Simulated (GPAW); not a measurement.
# Optical response of SnS2 (Berndtite-2T)

Aim: the dielectric function of SnS2 (Berndtite-2T), and the optical constants that follow from it. The cell comes from an older database entry, whose edges can differ from later determinations, mostly by under a per cent.

Main program and level: GPAW 26.7.0; DFT, PBE, plane-wave PAW (GPAW data sets), scalar-relativistic, RPA, optical limit.

Report form: the programs' logs are mostly left out.

The database entry behind the starting cell differs from later determinations by our own check (c about 0.5 % short), so it need not match the best structure at ambient conditions.

### 1. The starting structure

Symmetry: P-3m1, No. 164, trigonal system. Conventional cell: a = 3.639 Å, b = 3.639 Å, c = 5.868 Å, α = 90.00°, β = 90.00°, γ = 120.00°. Nearest to Sn lie 6 S at 2.56 Å. S has 3 Sn at 2.56 Å nearest. Farther neighbours and most contacts between anions are not listed.

Coordinates:

```cif
data_structure
_symmetry_space_group_name_H-M 'P-3m1'
_symmetry_Int_Tables_number 164
_cell_length_a 3.6390
_cell_length_b 3.6390
_cell_length_c 5.8680
_cell_angle_alpha 90.000
_cell_angle_beta 90.000
_cell_angle_gamma 120.000
_cell_volume 67.30
loop_
_atom_site_label
_atom_site_type_symbol
_atom_site_symmetry_multiplicity
_atom_site_Wyckoff_symbol
_atom_site_fract_x
_atom_site_fract_y
_atom_site_fract_z
_atom_site_occupancy
Sn1 Sn 1 a 0.00000 0.00000 0.00000 1
S1 S 2 d 0.66667 0.33333 0.75000 1
```

### 2. Ground state

First the ground state: is it a metal or has it a gap?

This step: DFT, PBE, plane-wave PAW (GPAW data sets), scalar-relativistic, ground state (GPAW 26.7.0).

The input, gs.py:

```python
from ase import Atoms
from ase.dft.bandgap import bandgap
from gpaw import GPAW, PW, FermiDirac

atoms = Atoms(['Sn', 'S', 'S'],
              cell=[[3.639000000016, 0.000000000000, 0.000000000000],
                    [-1.819500000008, 3.151466444386, 0.000000000000],
                    [0.000000000000, 0.000000000000, 5.868000000000]],
              scaled_positions=[[0.000000000000, 0.000000000000, 0.000000000000],
                                [0.666666666667, 0.333333333333, 0.750000000000],
                                [0.333333333333, 0.666666666667, 0.250000000000]],
              pbc=[True, True, True])
atoms.calc = GPAW(mode=PW(500), xc='PBE', kpts={'size': (7, 7, 4), 'gamma': True},
                  occupations=FermiDirac(0.05), maxiter=150, txt='gs.txt')
print('energy (eV)', atoms.get_potential_energy())
print('Fermi level (eV)', atoms.calc.get_fermi_level())
print('valence electrons', atoms.calc.get_number_of_electrons())
print('gap (eV)', bandgap(atoms.calc, output=None)[0])
print('direct gap (eV)', bandgap(atoms.calc, direct=True, output=None)[0])
atoms.calc.write('gs.gpw')
```

Started as:

```sh
OMP_NUM_THREADS=1 python gs.py
```

Elapsed: 18 s, on 1 thread of Arm Neoverse N1, shared host; peak memory 0.16 GiB.

This step gave:

```
energy                 : -13.33 eV
Fermi energy           : 5.522 eV
gap on the k-mesh      : 1.469 eV
direct gap on the mesh : 1.939 eV
electrons              : 26
```

There is a gap, 1.47 eV on this mesh (points off the mesh can give less), so no carriers' term is needed.

### 3. Bands for the response

At the fixed density, many empty bands are solved on the mesh of the response, since the spectrum sums over them.

This step: DFT, PBE, plane-wave PAW (GPAW data sets), scalar-relativistic, bands at fixed density (GPAW 26.7.0).

The input, nscf.py:

```python
from ase.dft.bandgap import bandgap
from gpaw import GPAW, FermiDirac

calc = GPAW('gs.gpw').fixed_density(kpts={'size': (10, 10, 6), 'gamma': True}, nbands=52, convergence={'bands': 46},
                                    occupations=FermiDirac(0.001), txt='nscf.txt')
print('gap (eV)', bandgap(calc, output=None)[0])
print('direct gap (eV)', bandgap(calc, direct=True, output=None)[0])
print('top band over the Fermi level (eV)', min(calc.get_eigenvalues(kpt=k)[45] for k in range(len(calc.get_ibz_k_points()))) - calc.get_fermi_level())
calc.write('full.gpw', mode='all')
```

Started as:

```sh
OMP_NUM_THREADS=1 python nscf.py
```

Run time: 3.1 min. Hardware: 1 thread; peak memory 0.28 GiB.

Read-outs, printed or worked out from the files:

```
gap on the k-mesh      : 1.444 eV
direct gap on the mesh : 1.972 eV
```

### 4. Dielectric function, RPA

Local fields let the induced charge screen the field inside the cell, which as a rule lowers ε, most along directions where the density is uneven.

This step: DFT, PBE, plane-wave PAW (GPAW data sets), scalar-relativistic, RPA, optical limit (GPAW 26.7.0).

The input, df.py:

```python
from gpaw.response.df import DielectricFunction

df = DielectricFunction('full.gpw', frequencies={'type': 'nonlinear', 'domega0': 0.03, 'omega2': 8},
                        ecut=60,
                        eta=0.1,
                        nbands=46,
                        txt='df.txt')
for direction in ['x', 'z']:
    df.get_dielectric_function(xc='RPA', direction=direction, filename=f'df_{direction}.csv')
```

Started as:

```sh
OMP_NUM_THREADS=1 python df.py
```

Elapsed: 30 s, on 1 thread; peak memory 0.33 GiB.

This step gave:

| Item | Value |
| --- | --- |
| electronic dielectric constant ε∞, mean over x, y and z (by symmetry where fewer were run) | 7.226 |
| main peak of Im epsilon, first axis | 4.944 eV |

Some rows of df_x.csv (energy; Re and Im without local fields; Re and Im with them):

```text
0.000000, 8.967269, 0.000000, 7.942022, 0.000000
0.555532, 9.094403, 0.047181, 8.051928, 0.040832
1.143969, 9.560605, 0.119025, 8.456950, 0.103922
1.768324, 10.810031, 0.380905, 9.567022, 0.349494
2.431988, 12.464685, 2.341303, 10.845745, 2.147192
3.138794, 11.412905, 4.781226, 9.624031, 4.126156
3.893091, 14.792063, 12.939143, 12.879113, 10.060723
4.699832, 8.372342, 11.588237, 7.303595, 9.388841
5.564682, 1.875021, 15.102141, 2.342652, 12.434285
6.494155, -4.282112, 9.759293, -1.562704, 8.846616
7.495775, -2.875681, 4.599651, -2.740078, 4.874365
8.578281, -0.121648, 4.461949, -0.650403, 2.976095
9.751884, -2.594560, 3.230023, -1.673415, 2.997488
11.028587, -1.679316, 1.890812, -1.145299, 1.736433
12.422601, -1.221726, 1.137477, -0.865713, 1.127637
13.950874, -0.933300, 0.931856, -0.380774, 0.931201
15.633783, -0.498615, 0.435649, -0.297182, 0.615401
17.496047, -0.172148, 0.311134, -0.019431, 0.417147
19.567954, 0.100226, 0.186417, 0.255218, 0.345337
```

Values under the direct gap are tails of Lorentzian lines. Table of Im ε by photon energy; read off at these points:

| photon energy (eV) | E ∥ x | E ∥ z |
| --- | --- | --- |
| 0.00 | 0 | 0 |
| 0.50 | 0.0364 | 0.0336 |
| 1.00 | 0.0845 | 0.0858 |
| 1.50 | 0.181 | 0.227 |
| 2.00 | 0.997 | 1.87 |
| 2.39 | 2.01 | 6.20 |
| 2.50 | 2.50 | 5.14 |
| 3.00 | 4.39 | 4.22 |
| 3.50 | 3.94 | 1.84 |
| 4.00 | 11.2 | 1.17 |
| 4.11 | 11.5 | 1.09 |
| 4.50 | 10.4 | 0.846 |
| 4.93 | 14.0 | 1.61 |
| 5.00 | 13.5 | 1.89 |
| 5.50 | 12.0 | 4.28 |
| 5.82 | 12.9 | 5.26 |
| 6.00 | 9.53 | 5.87 |
| 6.50 | 8.79 | 4.97 |
| 7.00 | 5.82 | 4.72 |
| 7.50 | 4.86 | 4.53 |
| 8.00 | 3.58 | 3.38 |
| 8.50 | 2.86 | 3.52 |
| 9.00 | 4.13 | 3.58 |
| 9.50 | 3.35 | 6.26 |
| 10.00 | 2.85 | 6.25 |
| 10.10 | 2.65 | 6.43 |
| 10.50 | 2.19 | 5.64 |
| 11.00 | 1.77 | 4.12 |
| 11.50 | 1.84 | 3.46 |
| 12.00 | 1.30 | 3.50 |
| 12.50 | 1.06 | 2.18 |
| 13.00 | 1.15 | 2.27 |
| 13.50 | 0.962 | 1.48 |
| 14.00 | 0.944 | 1.22 |
| 14.50 | 0.957 | 1.09 |
| 15.00 | 0.809 | 0.780 |
| 15.50 | 0.686 | 0.764 |
| 16.00 | 0.635 | 0.811 |
| 16.50 | 0.526 | 0.617 |
| 17.00 | 0.514 | 0.673 |
| 17.50 | 0.417 | 0.575 |
| 18.00 | 0.361 | 0.479 |
| 18.50 | 0.378 | 0.429 |
| 19.00 | 0.378 | 0.331 |
| 19.50 | 0.348 | 0.335 |
| 20.00 | 0.409 | 0.288 |
| 20.50 | 0.373 | 0.278 |
| 21.00 | 0.294 | 0.211 |
| 21.50 | 0.276 | 0.207 |

Re ε against photon energy:

| photon energy (eV) | E ∥ x | E ∥ z |
| --- | --- | --- |
| 0 | 7.94 | 5.79 |
| 1 | 8.32 | 6.16 |
| 2 | 10.1 | 8.74 |
| 3 | 10.7 | 3.08 |
| 4 | 10.8 | 3.95 |
| 5 | 4.02 | 6.30 |
| 6 | -2.85 | 3.73 |
| 7 | -2.29 | 2.45 |
| 8 | -1.73 | 1.87 |
| 9 | -1.46 | 3.74 |
| 10 | -1.68 | 1.15 |
| 11 | -1.17 | -0.861 |
| 12 | -1.04 | -1.52 |
| 13 | -0.729 | -1.72 |
| 14 | -0.368 | -1.10 |
| 15 | -0.399 | -0.757 |
| 16 | -0.216 | -0.386 |
| 17 | -0.0868 | -0.232 |
| 18 | 0.0622 | -0.152 |
| 19 | 0.212 | -0.0351 |
| 20 | 0.294 | 0.139 |
| 21 | 0.264 | 0.202 |

The Im ε, E ∥ x has structure finer than the step of the table below, so its rows give means over 0.5 eV, whole bins alone (the curve runs from 0 to 21.9 eV). Peaks (eV: height): without local fields 4.11: 14.4, 4.93: 16.5, 5.56: 15.1, 8.83: 6.15; with local fields 4.11: 11.5, 4.93: 14.1, 5.82: 12.9, 6.44: 8.91.

Values under the direct gap are tails of Lorentzian lines. The Im ε, E ∥ x by photon energy; means over each step:

| photon energy (eV) | without local fields | with local fields |
| --- | --- | --- |
| 0.5 | 0.0425 | 0.0368 |
| 1.0 | 0.0989 | 0.0862 |
| 1.5 | 0.218 | 0.195 |
| 2.0 | 0.980 | 0.934 |
| 2.5 | 2.91 | 2.66 |
| 3.0 | 4.51 | 3.91 |
| 3.5 | 5.79 | 4.62 |
| 4.0 | 13.0 | 10.4 |
| 4.5 | 12.2 | 10.2 |
| 5.0 | 14.3 | 12.2 |
| 5.5 | 14.2 | 11.8 |
| 6.0 | 11.5 | 9.88 |
| 6.5 | 9.15 | 8.07 |
| 7.0 | 6.18 | 6.26 |
| 7.5 | 4.80 | 5.06 |
| 8.0 | 3.88 | 3.67 |
| 8.5 | 4.25 | 3.09 |
| 9.0 | 5.02 | 3.89 |
| 9.5 | 3.77 | 3.21 |
| 10.0 | 2.85 | 2.72 |
| 10.5 | 2.20 | 2.08 |
| 11.0 | 1.98 | 1.79 |
| 11.5 | 1.78 | 1.79 |
| 12.0 | 1.28 | 1.30 |
| 12.5 | 1.20 | 1.13 |
| 13.0 | 1.14 | 1.12 |
| 13.5 | 1.04 | 0.955 |
| 14.0 | 0.906 | 0.950 |
| 14.5 | 0.723 | 0.936 |
| 15.0 | 0.556 | 0.805 |
| 15.5 | 0.473 | 0.688 |
| 16.0 | 0.429 | 0.618 |
| 16.5 | 0.387 | 0.531 |
| 17.0 | 0.355 | 0.505 |
| 17.5 | 0.306 | 0.424 |
| 18.0 | 0.266 | 0.366 |
| 18.5 | 0.242 | 0.365 |
| 19.0 | 0.214 | 0.370 |
| 19.5 | 0.191 | 0.354 |
| 20.0 | 0.184 | 0.399 |
| 20.5 | 0.138 | 0.370 |
| 21.0 | 0.121 | 0.300 |
| 21.5 | 0.118 | 0.284 |

The loss function −Im 1/ε at q → 0 has structure finer than the step of the table below, so its rows give means over 0.5 eV, whole bins alone (the curve runs from 0 to 21.9 eV). Peaks (eV: height): E ∥ x 17.94: 2.70, 20.69: 2.02; E ∥ z 19.21: 3.25.

Values under the direct gap are tails of Lorentzian lines. Loss function −Im 1/ε at q → 0 against energy loss; means over each step:

| energy loss (eV) | E ∥ x | E ∥ z |
| --- | --- | --- |
| 0.5 | 5.7e-4 | 9.8e-4 |
| 1.0 | 0.00123 | 0.00231 |
| 1.5 | 0.00238 | 0.00514 |
| 2.0 | 0.00884 | 0.0243 |
| 2.5 | 0.0214 | 0.0898 |
| 3.0 | 0.0326 | 0.158 |
| 3.5 | 0.0270 | 0.149 |
| 4.0 | 0.0459 | 0.0673 |
| 4.5 | 0.0669 | 0.0401 |
| 5.0 | 0.0687 | 0.0460 |
| 5.5 | 0.0805 | 0.0696 |
| 6.0 | 0.100 | 0.119 |
| 6.5 | 0.120 | 0.139 |
| 7.0 | 0.142 | 0.164 |
| 7.5 | 0.156 | 0.177 |
| 8.0 | 0.214 | 0.215 |
| 8.5 | 0.289 | 0.200 |
| 9.0 | 0.231 | 0.137 |
| 9.5 | 0.260 | 0.144 |
| 10.0 | 0.263 | 0.158 |
| 10.5 | 0.317 | 0.185 |
| 11.0 | 0.401 | 0.228 |
| 11.5 | 0.389 | 0.262 |
| 12.0 | 0.467 | 0.236 |
| 12.5 | 0.615 | 0.284 |
| 13.0 | 0.650 | 0.287 |
| 13.5 | 0.830 | 0.357 |
| 14.0 | 0.901 | 0.450 |
| 14.5 | 0.914 | 0.525 |
| 15.0 | 1.02 | 0.676 |
| 15.5 | 1.21 | 0.900 |
| 16.0 | 1.44 | 1.01 |
| 16.5 | 1.75 | 1.28 |
| 17.0 | 1.93 | 1.36 |
| 17.5 | 2.34 | 1.50 |
| 18.0 | 2.63 | 1.88 |
| 18.5 | 2.34 | 2.21 |
| 19.0 | 2.06 | 2.93 |
| 19.5 | 1.90 | 2.97 |
| 20.0 | 1.67 | 2.84 |
| 20.5 | 1.94 | 2.69 |
| 21.0 | 1.87 | 2.39 |
| 21.5 | 1.60 | 1.61 |

The reflectivity at normal incidence has structure finer than the step of the table below, so its rows give means over 1 eV, whole bins alone (the curve runs from 0 to 21.9 eV). Peaks (eV: height): E ∥ x 5.9: 50.0, 6.8: 46.9, 7.4: 47.6, 9.2: 40.4, 10.2: 45.1, 11.8: 43.4, 13.2: 37.4; E ∥ z 2.4: 28.9, 6.0: 27.0, 10.6: 36.6, 12.4: 46.6, 13.3: 48.0, 16.2: 37.2.

Table of reflectivity at normal incidence by photon energy; means over each step:

| photon energy (eV) | E ∥ x (%) | E ∥ z (%) |
| --- | --- | --- |
| 1 | 23.7 | 18.3 |
| 2 | 27.2 | 24.6 |
| 3 | 29.8 | 18.8 |
| 4 | 37.2 | 12.1 |
| 5 | 39.3 | 19.7 |
| 6 | 44.4 | 24.5 |
| 7 | 45.0 | 22.3 |
| 8 | 42.0 | 19.5 |
| 9 | 34.7 | 20.7 |
| 10 | 40.9 | 31.1 |
| 11 | 38.6 | 34.6 |
| 12 | 40.6 | 37.8 |
| 13 | 34.2 | 42.7 |
| 14 | 28.6 | 42.9 |
| 15 | 30.0 | 41.1 |
| 16 | 28.6 | 33.6 |
| 17 | 24.4 | 28.2 |
| 18 | 18.8 | 28.3 |
| 19 | 12.2 | 24.7 |
| 20 | 9.60 | 16.7 |
| 21 | 9.65 | 12.3 |

Optical constants at common wavelengths, from n + ik = √ε:

| wavelength (nm) | n x | k x | R (%) x | 1/α x | n z | k z | R (%) z | 1/α z |
| --- | --- | --- | --- | --- | --- | --- | --- | --- |
| 1550 | 2.86 | 0.011 | 23.2 | 11 µm | 2.45 | 0.012 | 17.7 | 10.0 µm |
| 1064 | 2.91 | 0.018 | 23.9 | 4.6 µm | 2.51 | 0.023 | 18.6 | 3.7 µm |
| 800 | 3.01 | 0.033 | 25.1 | 1.9 µm | 2.64 | 0.049 | 20.3 | 1.3 µm |
| 405 | 3.25 | 0.713 | 30.0 | 45 nm | 1.94 | 1.004 | 19.6 | 32 nm |
| 365 | 3.38 | 0.481 | 30.4 | 60 nm | 1.75 | 0.553 | 11.1 | 53 nm |
| 308 | 3.59 | 1.576 | 39.0 | 16 nm | 2.02 | 0.287 | 12.2 | 86 nm |
| 193 | 2.02 | 2.167 | 41.5 | 7.1 nm | 2.21 | 1.120 | 23.5 | 14 nm |

Below the direct gap, k and the depth come from the tails of the Lorentzian lines, not from transitions.

Rows near the edge hang on the gap, which this functional as a rule makes too small, and phonon-assisted absorption is left out.

At 1064 nm the birefringence n(z) − n(x) is -0.398: the crystal is uniaxial negative at this level.

### 5. Results

```json
{
 "electronic dielectric constant ε∞, mean over x, y and z (by symmetry where fewer were run) (RPA)": "7.23",
 "main peak of Im epsilon, first axis": "4.94 eV"
}
```

In words: At this level (PBE, RPA) SnS2 has a mean ε∞ = 7.23 and n = 2.86 at 1550 nm (E ∥ x), and Im ε peaks at 4.9 eV (E ∥ x). On the mesh the gap is 1.44 eV and the least direct gap 1.97 eV, so on this mesh the band edges lie at different points. Local fields change the static value along x from 8.97 to 7.94 (-11 %). Distinct maxima of Im ε, read by a parabola through the highest points, lie at 4.11 eV (12), 4.94 eV (14), 5.80 eV (13) and 6.46 eV (9.0) for E ∥ x. The static values by axis are 7.94 (x), 5.79 (z). At 1064 nm the birefringence n(z) − n(x) is -0.398: the crystal is uniaxial negative at this level. Excitons and phonon-assisted transitions are missing; PBE gaps are as a rule too small, which pulls the onset down and ε∞ up. Spin-orbit coupling is left out although heavy atoms are present. The sum runs over mesh points, so small or evenly spaced maxima can still be ripples of the mesh. The mesh misses the corner K of the hexagonal zone, so gaps read from it can be too wide where band edges lie there.

[Machine, clock and banner lines and Python warnings are left out of the logs.]

[Logs are printed without paths, hosts, clocks, repeated set-up lines and the standing remarks that a program may print on its own settings, such as how far it seeks lower states.]

[Hosts, paths, dates, database ids (printed as entryN), source tags and the programs' standing remarks are cut or masked in the printed files.]
